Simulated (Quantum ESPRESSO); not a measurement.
## Magnetic state of NaFeAs from several starts: start 1: ferro ++

Quantum ESPRESSO 7.5; PBE; plane waves with GBRV 1.5 PBE potentials, no spin-orbit coupling.

The signs are those of the starting moments on the seeded atoms, the atoms that are given a moment.

The input, pw.in:

```
&CONTROL
  calculation = 'scf'
  prefix = 'pwscf'
  outdir = './tmp'
  pseudo_dir = './pseudo'
  disk_io = 'nowf'
/
&SYSTEM
  ibrav = 0
  celldm(1) = 8
  nat = 6
  ntyp = 3
  ecutwfc = 40
  ecutrho = 280
  nbnd = 43
  occupations = 'smearing'
  smearing = 'fd'
  degauss = 0.00367493
  nspin = 2
  starting_magnetization(1) = 0
  starting_magnetization(2) = 0.175
  starting_magnetization(3) = 0
/
&ELECTRONS
  conv_thr = 1.2d-08
  electron_maxstep = 150
  mixing_beta = 0.3
/
ATOMIC_SPECIES
Na     22.9898 na_pbe_v1.5.uspp.F.UPF
Fe     55.8450 fe_pbe_v1.5.uspp.F.UPF
As     74.9216 as_pbe_v1.uspp.F.UPF
CELL_PARAMETERS alat
   0.9157536549487    0.0000000000000    0.0000000000000
   0.0000000000000    0.9157536549487    0.0000000000000
   0.0000000000000    0.0000000000000    1.7296111017104
ATOMIC_POSITIONS crystal
Na      0.0000000000    0.5000000000    0.3571843000
Na      0.5000000000    0.0000000000    0.6428157000
Fe      0.0000000000    0.0000000000    0.0000000000
Fe      0.5000000000    0.5000000000    0.0000000000
As      0.5000000000    0.0000000000    0.2137191700
As      0.0000000000    0.5000000000    0.7862808300
K_POINTS automatic
8 8 4 0 0 0
```

The run is started by

```
$ OMP_NUM_THREADS=1 mpirun -n 4 pw.x -nk 4 -in pw.in > pw.out
```

Before running it: what should come out for the spin moment in the atom's sphere?

The site moments add up to 4.84 μB, near the cell's 4.96 μB; the rest lies between the atoms. Symmetry leaves 3 kinds of site among the 6 atoms, and equivalent atoms carry values of equal size.

Spin density in the ac plane at fractional y = 0.000, with atoms of Na and Fe and As within 0.2 Å of it.

Valence density in the ac plane at fractional y = 0.000, with atoms of Na and Fe and As within 0.2 Å of it. It is the smooth field of the valence electrons, not physical close to the nuclei.

Spin moment in the atom's sphere by atom:

| atom | spin moment in the atom's sphere (μB) |
| --- | --- |
| Na1 | 0.01 |
| Na2 | 0.01 |
| Fe3 | 2.46 |
| Fe4 | 2.46 |
| As5 | -0.05 |
| As6 | -0.05 |

Numbers from this step:

- magnetization: 4.961 μB
- absolute magnetization: 5.417 μB
- final state: ferromagnetic

Ten even steps from '_' (0.0 e/Å³) to '@' (4.9 e/Å³), each cell a mean:
```
%%++..__________________::**
::..______________________..
____________________________
____________________________
____________________________
____________________________
____________________________
____________________________
____________________________
____________________________
____________________________
____________________________
____________________________
____________________________
____________________________
____________________________
____________________________
____________________________
____________________________
____________________________
____________________________
____________________________
--::____________________..--
@@##..__________________--%%
```
Columns run along a (3.9 Å), rows up along c (7.3 Å). Atoms in or near the plane, at fractional coordinates: Na at (0.50, 0.64), Fe at (0.00, 0.00), As at (0.50, 0.21).

Ten steps, logarithmic in the rise over the least value, from '0' (0 e/Å³) to '9' (31 e/Å³), each cell a mean:
```
98521000001368
75310000000146
32100000000112
11000000000001
00000000000000
00000001000000
00000234310000
00001478730000
00001589841000
00001478630000
00000133210000
00000000000000
00000000000000
00000000000000
00000011100000
00001111111000
00011222221000
00012111121100
00112124212100
00112113112110
11112211121111
43211122211123
87421111111257
98521100011379
```
Columns run along a (3.9 Å), rows up along c (7.3 Å). Atoms in or near the plane, at fractional coordinates: Na at (0.50, 0.64), Fe at (0.00, 0.00), As at (0.50, 0.21).

Measured cost of this study's runs, whether or not they are used above (Quantum ESPRESSO's pw.x, SCF, NaFeAs, cutoff 544.2 eV), all on 4 MPI ranks of AMD EPYC 9R45 (Zen 5), shared host:

| level | atoms | k-mesh | runs | wall time |
| --- | --- | --- | --- | --- |
| PBE, spin-polarised | 6 | 8×8×4 | 2 | 32 to 34 s each |
| PBE, spin-polarised | 12 | 4×8×4 | 1 | 3.1 min |
| PBE, spin-polarised | 12 | 8×4×4 | 1 | 3.1 min |
| PBE | 6 | 8×8×4 | 1 | 17 s |

[Logs and program files are shortened in this print: banners, set-up blocks, solver, clock and traceback lines can be left out without a mark of their own.]

[Logs are printed without paths, hosts, clocks, repeated set-up lines and the standing remarks that a program may print on its own settings, such as how far it seeks lower states.]

[Hosts, paths, dates, database ids (printed as entryN), source tags and the programs' standing remarks are cut or masked in the printed files.]

[Where a cell is said to come from a database of computed structures, the database is the Materials Project.]
